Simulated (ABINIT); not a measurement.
# Beyond one shot: WS2 (Tungstenite), part 3 of 3

Wanted: G0W0 and self-consistent gaps of WS2 (Tungstenite), with the cost of the cycles.

ABINIT 10.8.3; LDA and many-body steps on it, plane waves. Known limits of the many-body steps: not at the basis limit; no spin-orbit coupling.

So far. Step 11 (QSGW, cycle 3): Against the cycle before, the gap moves by +0.024 eV.

### Step 13. Screening, 4×4×4 mesh, 43 bands, screening to 87.1 eV

This step: RPA screening on LDA from quasiparticle energies and orbitals, plane waves, norm-conserving pseudopotentials.

run.abi reads:

```
acell 3*1.0 Angstrom
rprim 
  1.579000000014 0.911636075086 6.163333333296
  -1.579000000014 0.911636075086 6.163333333296
  0.000000000000 -1.823272150090 6.163333333308
ntypat 2
znucl 74 16
natom 3
typat 1 2 2
xred 
  0.000000000000 0.000000000000 0.000000000000
  0.249700000000 0.249700000000 0.249700000000
  0.419000000000 0.419000000000 0.419000000000
pp_dirpath "pseudos"
pseudos "W.upf, S.upf"
ecut 29
ngkpt 4 4 4
nshiftk 1
shiftk 0 0 0
kptopt 1
chksymbreak 0
istwfk *1
occopt 1
irdwfk 1
optdriver 3
nband 43
ecuteps 3.2
inclvkb 2
awtr 1
symchi 1
irdqps 1
gwcalctyp 28
nqptdm 12
qptdm 
  0.2500000000 0.0000000000 0.0000000000
  0.5000000000 0.0000000000 0.0000000000
  0.2500000000 0.2500000000 0.0000000000
  0.5000000000 0.2500000000 0.0000000000
  -0.2500000000 0.2500000000 0.0000000000
  0.5000000000 0.5000000000 0.0000000000
  0.2500000000 0.2500000000 0.2500000000
  0.5000000000 0.2500000000 0.2500000000
  -0.2500000000 0.2500000000 0.2500000000
  0.5000000000 0.5000000000 0.2500000000
  -0.2500000000 0.5000000000 0.2500000000
  0.5000000000 0.5000000000 0.5000000000
indata_prefix "in"
outdata_prefix "out"
tmpdata_prefix "tmp"
```

mrgscr.stdin reads:

```
2
merged
q0_SCR
out_SCR
1
```

Command:

```
OMP_NUM_THREADS=1 mpirun -n 4 abinit run.abi > log; mrgscr < mrgscr.stdin
```

Numbers of over 12 decimals in the logs are rounded to 6 here.

The program printed:

```text
.Version 10.8.3 of ABINIT. v10.8.2 released Aug 2026.

 Symmetries : space group R3 m (#160); Bravais hR (rhombohedral)
[... echo of the input left out ...]
== DATASET  1 ==================================================================
-   mpi_nproc: 4, omp_nthreads: 1 (-1 if OMP is not activated)

--- !DatasetInfo
iteration_state: {dtset: 1, }
dimensions: {natom: 3, nkpt: 13, mband: 43, nsppol: 1, nspinor: 1, nspden: 1, mpw: 2699, }
cutoff_energies: {ecut:  29.0, pawecutdg:  -1.0, }
[...]
q-point number  1        q = ( 0.250000, 0.000000, 0.000000) [r.l.u.]
--------------------------------------------------------------------------------
[... chi0 elements left out ...]
  Average fulfillment of the sum rule on Im[epsilon] for q-point    2 :     73.28  [%]

--------------------------------------------------------------------------------
  q-point number  2        q = ( 0.500000, 0.000000, 0.000000) [r.l.u.]
--------------------------------------------------------------------------------
[... chi0 elements left out ...]
  Average fulfillment of the sum rule on Im[epsilon] for q-point    3 :     61.13  [%]

 [... 10 further q-points ...]
```

Run time: 46 s. Hardware: 4 MPI ranks of Arm Neoverse V1, shared host; peak memory 1.4 GiB; 3 min of CPU time.

Numbers from this step:

| Item | Value |
| --- | --- |
| plasma frequency | 25.95 eV |
| plane waves in the screening matrix | 99 |

This screening reads the quasiparticle levels of the cycle before.

### Step 14. QSGW, cycle 4

This step: QSGW on LDA, plane waves, norm-conserving pseudopotentials.

Changes to run.abi since step 13:

```diff
@@ -24,12 +24,10 @@
 irdwfk 1
-optdriver 3
+optdriver 4
 nband 43
-ecuteps 3.2
-inclvkb 2
-awtr 1
-symchi 1
-irdqps 1
 gwcalctyp 28
-nqptdm 12
-qptdm 
+ecutsigx 29
+symsigma 0
+nkptgw 13
+kptgw 
+  0.0000000000 0.0000000000 0.0000000000
   0.2500000000 0.0000000000 0.0000000000
@@ -46,2 +44,21 @@
   0.5000000000 0.5000000000 0.5000000000
+bdgw 
+  7 19
+  7 19
+  7 19
+  7 19
+  7 19
+  7 19
+  7 19
+  7 19
+  7 19
+  7 19
+  7 19
+  7 19
+  7 19
+ecuteps 3.2
+irdscr 1
+ppmodel 1
+irdqps 1
+rhoqpmix 0.3
 indata_prefix "in"
```

Command:

```
OMP_NUM_THREADS=1 mpirun -n 4 abinit run.abi > log
```

The program printed:

```text
.Version 10.8.3 of ABINIT. v10.8.2 released Aug 2026.

 Symmetries : space group R3 m (#160); Bravais hR (rhombohedral)
[... echo of the input left out ...]
== DATASET  1 ==================================================================
-   mpi_nproc: 4, omp_nthreads: 1 (-1 if OMP is not activated)

--- !DatasetInfo
iteration_state: {dtset: 1, }
dimensions: {natom: 3, nkpt: 13, mband: 43, nsppol: 1, nspinor: 1, nspden: 1, mpw: 2699, }
cutoff_energies: {ecut:  29.0, pawecutdg:  -1.0, }
[...]
.  kptgw no:  3; Maximum DeltaE = (   0.039  -0.002) for band index:  8
[...]
.  kptgw no: 12; Maximum DeltaE = (   0.078  -0.003) for band index:  7
.  kptgw no: 13; Maximum DeltaE = (   0.101  -0.001) for band index:  3

== END DATASET(S) ==============================================================
================================================================================

 -outvars: echo values of variables after computation  --------
           etotal      0.0000000000E+00
            nband          43
             nkpt          13
          spgroup         160
 [... the other variables as echoed above ...]

 Calculation completed.
```

Run time: 7.3 min. Hardware: 4 MPI ranks; peak memory 3.2 GiB; 29 min of CPU time.

Numbers from this step:

- quasiparticle gap on the mesh: 2.047 eV
- gap of the density functional on the mesh: 1.296 eV
- k of the valence top: 0.5, 0.5, 0.5
- k of the conduction bottom: 0.25, 0, 0
- least direct quasiparticle gap on the computed points: 3.135 eV

Against the cycle before, the gap moves by +0.007 eV.

### Step 15. Screening, 4×4×4 mesh, 43 bands, screening to 87.1 eV

This step: RPA screening on LDA, plane waves, norm-conserving pseudopotentials.

run.abi reads:

```
acell 3*1.0 Angstrom
rprim 
  1.579000000014 0.911636075086 6.163333333296
  -1.579000000014 0.911636075086 6.163333333296
  0.000000000000 -1.823272150090 6.163333333308
ntypat 2
znucl 74 16
natom 3
typat 1 2 2
xred 
  0.000000000000 0.000000000000 0.000000000000
  0.249700000000 0.249700000000 0.249700000000
  0.419000000000 0.419000000000 0.419000000000
pp_dirpath "pseudos"
pseudos "W.upf, S.upf"
ecut 29
ngkpt 4 4 4
nshiftk 1
shiftk 0 0 0
kptopt 1
chksymbreak 0
istwfk *1
occopt 1
irdwfk 1
optdriver 3
nband 43
ecuteps 3.2
inclvkb 2
awtr 1
symchi 1
gwcalctyp 28
mbpt_sciss 1.076 eV
nqptdm 1
qptdm 
  0 0 0
indata_prefix "in"
outdata_prefix "out"
tmpdata_prefix "tmp"
```

The program printed:

```text
.Version 10.8.3 of ABINIT. v10.8.2 released Aug 2026.

 Symmetries : space group R3 m (#160); Bravais hR (rhombohedral)
[... echo of the input left out ...]
== DATASET  1 ==================================================================
-   mpi_nproc: 4, omp_nthreads: 1 (-1 if OMP is not activated)

--- !DatasetInfo
iteration_state: {dtset: 1, }
dimensions: {natom: 3, nkpt: 13, mband: 43, nsppol: 1, nspinor: 1, nspden: 1, mpw: 2699, }
cutoff_energies: {ecut:  29.0, pawecutdg:  -1.0, }
[...]
[... chi0 elements left out ...]
 For q-point:  0.000010 0.000020 0.000030
  dielectric constant =   8.7907
  dielectric constant without local fields =   9.9074

  Average fulfillment of the sum rule on Im[epsilon] for q-point    1 :     59.94  [%]
[... wings left out ...]
== END DATASET(S) ==============================================================
================================================================================

 -outvars: echo values of variables after computation  --------
           etotal      0.0000000000E+00
            nband          43
             nkpt          13
          spgroup         160
 [... the other variables as echoed above ...]

 Calculation completed.
```

Run time: 6.2 s. Hardware: 4 MPI ranks; peak memory 1.5 GiB; 24 s of CPU time.

Numbers from this step:

```yaml
eps_infinity_with_local_fields_on_this_mesh_along_the_program_s_q_direction: 8.791
the_same_without_local_fields: 9.907
plasma_frequency: 25.95 eV
plane_waves_in_the_screening_matrix: 99
```

This screening uses the functional's bands under a rigid shift, the mean opening of the cycle before.

### Step 16. Screening, 4×4×4 mesh, 43 bands, screening to 87.1 eV

This step: RPA screening on LDA from quasiparticle energies and orbitals, plane waves, norm-conserving pseudopotentials.

Changes to run.abi since step 15:

```diff
@@ -30,7 +30,18 @@
 symchi 1
+irdqps 1
 gwcalctyp 28
-mbpt_sciss 1.076 eV
-nqptdm 1
+nqptdm 12
 qptdm 
-  0 0 0
+  0.2500000000 0.0000000000 0.0000000000
+  0.5000000000 0.0000000000 0.0000000000
+  0.2500000000 0.2500000000 0.0000000000
+  0.5000000000 0.2500000000 0.0000000000
+  -0.2500000000 0.2500000000 0.0000000000
+  0.5000000000 0.5000000000 0.0000000000
+  0.2500000000 0.2500000000 0.2500000000
+  0.5000000000 0.2500000000 0.2500000000
+  -0.2500000000 0.2500000000 0.2500000000
+  0.5000000000 0.5000000000 0.2500000000
+  -0.2500000000 0.5000000000 0.2500000000
+  0.5000000000 0.5000000000 0.5000000000
 indata_prefix "in"
```

mrgscr.stdin is that of step 13.

Command:

```
OMP_NUM_THREADS=1 mpirun -n 4 abinit run.abi > log; mrgscr < mrgscr.stdin
```

The program printed:

```text
.Version 10.8.3 of ABINIT. v10.8.2 released Aug 2026.

 Symmetries : space group R3 m (#160); Bravais hR (rhombohedral)
[... echo of the input left out ...]
== DATASET  1 ==================================================================
-   mpi_nproc: 4, omp_nthreads: 1 (-1 if OMP is not activated)

--- !DatasetInfo
iteration_state: {dtset: 1, }
dimensions: {natom: 3, nkpt: 13, mband: 43, nsppol: 1, nspinor: 1, nspden: 1, mpw: 2699, }
cutoff_energies: {ecut:  29.0, pawecutdg:  -1.0, }
[...]
q-point number  1        q = ( 0.250000, 0.000000, 0.000000) [r.l.u.]
--------------------------------------------------------------------------------
[... chi0 elements left out ...]
  Average fulfillment of the sum rule on Im[epsilon] for q-point    2 :     73.18  [%]

--------------------------------------------------------------------------------
  q-point number  2        q = ( 0.500000, 0.000000, 0.000000) [r.l.u.]
--------------------------------------------------------------------------------
[... chi0 elements left out ...]
  Average fulfillment of the sum rule on Im[epsilon] for q-point    3 :     61.08  [%]

 [... 10 further q-points ...]
```

Wall time 45 s (4 MPI ranks); peak memory 1.4 GiB.

This step gave:

- plasma frequency: 25.95 eV
- plane waves in the screening matrix: 99

This screening reads the quasiparticle levels of the cycle before.

### Step 17. QSGW, cycle 5

This step: QSGW on LDA, plane waves, norm-conserving pseudopotentials.

Changes to run.abi since step 16:

```diff
@@ -24,12 +24,10 @@
 irdwfk 1
-optdriver 3
+optdriver 4
 nband 43
-ecuteps 3.2
-inclvkb 2
-awtr 1
-symchi 1
-irdqps 1
 gwcalctyp 28
-nqptdm 12
-qptdm 
+ecutsigx 29
+symsigma 0
+nkptgw 13
+kptgw 
+  0.0000000000 0.0000000000 0.0000000000
   0.2500000000 0.0000000000 0.0000000000
@@ -46,2 +44,21 @@
   0.5000000000 0.5000000000 0.5000000000
+bdgw 
+  7 19
+  7 19
+  7 19
+  7 19
+  7 19
+  7 19
+  7 19
+  7 19
+  7 19
+  7 19
+  7 19
+  7 19
+  7 19
+ecuteps 3.2
+irdscr 1
+ppmodel 1
+irdqps 1
+rhoqpmix 0.3
 indata_prefix "in"
```

Command:

```
OMP_NUM_THREADS=1 mpirun -n 4 abinit run.abi > log
```

The program printed:

```text
.Version 10.8.3 of ABINIT. v10.8.2 released Aug 2026.

 Symmetries : space group R3 m (#160); Bravais hR (rhombohedral)
[... echo of the input left out ...]
== DATASET  1 ==================================================================
-   mpi_nproc: 4, omp_nthreads: 1 (-1 if OMP is not activated)

--- !DatasetInfo
iteration_state: {dtset: 1, }
dimensions: {natom: 3, nkpt: 13, mband: 43, nsppol: 1, nspinor: 1, nspden: 1, mpw: 2699, }
cutoff_energies: {ecut:  29.0, pawecutdg:  -1.0, }
[...]
.  kptgw no:  3; Maximum DeltaE = (  -0.004  -0.001) for band index:  8
[...]
.  kptgw no: 12; Maximum DeltaE = (  -0.005  -0.002) for band index: 10
.  kptgw no: 13; Maximum DeltaE = (   0.036  -0.001) for band index:  3

== END DATASET(S) ==============================================================
================================================================================

 -outvars: echo values of variables after computation  --------
           etotal      0.0000000000E+00
            nband          43
             nkpt          13
          spgroup         160
 [... the other variables as echoed above ...]

 Calculation completed.
```

Elapsed: 7.4 min, on 4 MPI ranks; peak memory 3.3 GiB; 30 min of CPU time.

Numbers from this step:

| Property | Result |
| --- | --- |
| quasiparticle gap on the mesh | 2.049 eV |
| gap of the density functional on the mesh | 1.296 eV |
| k of the valence top | 0.5, 0.5, 0.5 |
| k of the conduction bottom | 0.25, 0, 0 |
| least direct quasiparticle gap on the computed points | 3.124 eV |

Against the cycle before, the gap moves by +0.002 eV.

### Step 18. The runs together

Times are wall times on 4 MPI ranks of Arm Neoverse V1, shared host, good to a factor of about two. A run's time includes the screening step that it read.

```tsv
run	mesh	bands	screening cutoff (eV)	DFT gap (eV)	gap on the mesh (eV)	direct (eV)	ε∞ used	time
G0W0	4×4×4	43	87.1	1.296	1.833	2.850	10.51	61 s
QSGW, cycle 1	4×4×4	43	87.1	1.296	1.964	2.925	10.51	8.2 min
QSGW, cycle 2	4×4×4	43	87.1	1.296	2.016	3.047	8.81	8.2 min
QSGW, cycle 3	4×4×4	43	87.1	1.296	2.040	3.140	8.80	8.3 min
QSGW, cycle 4	4×4×4	43	87.1	1.296	2.047	3.135	8.80	8.2 min
QSGW, cycle 5	4×4×4	43	87.1	1.296	2.049	3.124	8.79	8.2 min
```

### Step 19. Results

```yaml
g0w0: 1.833 eV
qsgw_cycle_1: 1.964 eV
qsgw_cycle_2: 2.016 eV
qsgw_cycle_3: 2.040 eV
qsgw_cycle_4: 2.047 eV
qsgw_cycle_5: 2.049 eV
known_limits: not at the basis limit; no spin-orbit coupling
```

In words: Only the bands that the input lists are updated; the others, empty or deep, keep the functional's energies or take a rigid shift. QSGW ends at 2.05 eV, +0.22 eV from G0W0, after 5 cycles that took 40 min beside the first screening; the last moved the gap by 0.002 eV. Bands and cutoff are finite, so the gap is not at the basis limit. The miss can reach some tenths of an eV and take either sign; the mesh is an error of its own. A denser mesh or path gives a starting gap of 0.94 eV: the GW mesh misses a band edge, so its gaps are not the fundamental one. In the updated screening the q = 0 part is built from Kohn-Sham bands under a rigid shift, the other q from the quasiparticle levels. The many-body steps are scalar-relativistic: spin-orbit coupling is not in them.

[Paths, hosts, dates, memory and timing lines, banners, echoed tables and standing remarks are left out of the program output.]

[Logs are printed without paths, hosts, clocks, repeated set-up lines and the standing remarks that a program may print on its own settings, such as how far it seeks lower states.]

[Runs of the session that timed out or met a known fault of the program may be left out.]

[Hosts, paths, dates, database ids (printed as entryN), source tags and the programs' standing remarks are cut or masked in the printed files.]

[G0W0 gaps are taken among the corrected bands and points alone; a level outside them can change the order at an edge.]

[Where the unnamed code stands beside ABINIT at settings called matched, ABINIT's density can come from a denser mesh and the files from another edition; pairs whose starting gaps differed by over 0.03 eV were left out, so agreement reads better than it is.]
